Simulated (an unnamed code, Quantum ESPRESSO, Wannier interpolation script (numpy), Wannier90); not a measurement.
# MgCd: intrinsic spin Hall effect

Wanted: a Wannier model of MgCd with spin–orbit coupling and its spin Hall conductivity.

Method: PBE, plane waves, spinors with spin–orbit coupling; Wannier interpolation on the unnamed code's states.

This is a report of a sequence of runs, with most program output left out.

### 1. Set-up

It takes space group Pm-3m (No. 221, cubic). Conventional cell: a = 3.473 Å, b = 3.473 Å, c = 3.473 Å, α = 90.00°, β = 90.00°, γ = 90.00°. Nearest to Mg lie 8 Cd at 3.01 Å. Cd has 8 Mg at 3.01 Å nearest. Farther neighbours are not listed.

The cell is taken from the Materials Project. The cell comes from a database of computed structures and need not be a phase that has been made.

### 2. The state with spin–orbit coupling

A spin Hall current needs spin–orbit coupling here, so the states are spinors from the start. The run fixes the density and the energy scale for the windows of the Wannier step. A path through the zone is solved too, as a test for the model.

The input, input.yaml:

```yaml
crystal:
  lattice:
    - [3.4730962, 0.0, 0.0]
    - [0.0, 3.4730962, 0.0]
    - [0.0, 0.0, 3.4730962]
  atoms:
    - { symbol: Mg, position: [0.5, 0.5, 0.5] }
    - { symbol: Cd, position: [0.0, 0.0, 0.0] }
kpoints:
  mp_grid: { grid: [6, 6, 6] }
  band_path:
    path:
      - [0.0, 0.0, 0.0]
      - [0.0, 0.5, 0.0]
      - [0.5, 0.5, 0.0]
      - [0.0, 0.0, 0.0]
      - [0.5, 0.5, 0.5]
      - [0.0, 0.5, 0.0]
    npoints: 15
scf:
  occupations: { method: fermi_dirac, width: 0.05 }
  n_extra_bands: 14
  max_iter: 120
  lower_state_search: "off"
hamiltonian:
  xc: pbe
  pseudopotentials: { kind: paw_fr, paw: { folder: soft_1 } }
magnetization:
  noncollinear: true
  spin_orbit: true
output:
  write_bands: true
  eigenvalues: true
checkpoint:
  write: ck
```

Command:

```
$ dft run input.yaml --threads 4 --pin off --max-ram 9216MiB --backend cpu --events-out ev --progress --plain --runs-dir out
```

The job ended after 4.5 s (4 threads of Intel Xeon Platinum 8488C (Sapphire Rapids), shared host; peak memory 0.47 GiB; 16 s of CPU time).

Numbers from this step:

```yaml
fermi_energy: 10.88 eV
```

The run, held to time reversal, converged; its Fermi energy lies at 10.88 eV on this program's zero.

### 3. Wannier functions

The dense sums are done on a tight-binding model made from this coarse mesh. The frozen window covers the Fermi energy, where the model has to be best; the outer window reaches high to give the trial orbitals states to project on.

Trial orbitals: Mg 3s, Mg 3p, Cd 5s, Cd 5p and Cd 4d (26 spinor functions). The windows are counted from the Fermi energy of the run before: outer to 32.7 eV above it, frozen to 2.9 eV.

input.yaml, the sections that differ from step 2:

```yaml
kpoints:
  mp_grid: { grid: [6, 6, 6] }
checkpoint:
  read: ck
output:
  wannier:
    kmesh: [4, 4, 4]
    projections:
      - { species: Mg, l: s, shell: 3 }
      - { species: Mg, l: p, shell: 3 }
      - { species: Cd, l: s, shell: 5 }
      - { species: Cd, l: p, shell: 5 }
      - { species: Cd, l: d, shell: 4 }
    seedname: w
    disentanglement: { window: [1.22, 43.62], frozen_window: [1.22, 13.74] }
# crystal, scf, hamiltonian, magnetization: as in step 2
```

Elapsed: 9.2 s, on 4 threads; peak memory 0.58 GiB; 26 s of CPU time.

The run warns that some states missed the solver's threshold; the test on the path below shows whether that reached the model.

The run wrote the overlaps, projections and energies for the next step.

### 4. Interpolation on dense meshes

Now the model is summed over the zone. Several meshes show the convergence; the finer ones use the symmetry of the state to skip equivalent points.

A script picks the subspace from the projections, lowers the spread by a short descent, and takes spin and orbital operators from the orthonormalised projections. Pairs of states closer than 0.02 eV are damped in the spin and orbital sums (the key broadening serves the optics alone). Meshes are rounded to multiples of the Wannier mesh, and the results are averaged over the point group, which imposes its zeros and equalities. The tops of the windows are set anew from the energies on the Wannier mesh. The key l_leaves_out drops the listed p shells from the orbital operator. 

The input, berry.in:

```
seed = w
model = projections
fermi_energy = 10.88065
temperature = 300
threads = 4
electrons = 14
meshes = 28 28 28  60 60 60  92 92 92
reduce_mesh = true
outer_window = 1.22 41.08
frozen_window = 1.22 13.88
subspace_iterations = 15
spread_steps = 150
start = atomic
l_leaves_out = 2 4  # p shells of the metals
broadening = 0.1
bands_file = bands.tsv
path = 0 0 0  0 0.5 0  0.5 0.5 0  0 0 0  0.5 0.5 0.5  0 0.5 0
check_window = 1.5
```

Command:

```
$ python berry.py berry.in
```

The job ended after 27 s (4 threads; peak memory 0.28 GiB).

The model misses the run's bands near the Fermi energy by more than 50 meV r.m.s. or 400 meV, so its sums are not taken as properties.

Numbers from this step:

```yaml
least_singular_value_of_the_projections: 0.1447
miss_along_the_path_near_the_fermi_energy_r_m_s: 0.1574 eV
miss_along_the_path_near_the_fermi_energy_largest: 0.3939 eV
```

### 5. Summary of results

```json
{"Hall conductivities": "none obtained"}
```

**Reading.** No Hall value is taken from this chain: the model missed its limits, as told above.

[Logs and program files are shortened in this print: banners, set-up blocks, solver, clock and traceback lines can be left out without a mark of their own.]

[Logs are printed without paths, hosts, clocks, repeated set-up lines and the standing remarks that a program may print on its own settings, such as how far it seeks lower states.]

[Hosts, paths, dates, database ids (printed as entryN), source tags and the programs' standing remarks are cut or masked in the printed files.]

[Where a cell is said to come from a database of computed structures, the database is the Materials Project.]

[Lattice constants of own cells that a recipe calls measured were typed without a cited source.]

[This study's Quantum ESPRESSO runs used version 7.5.]
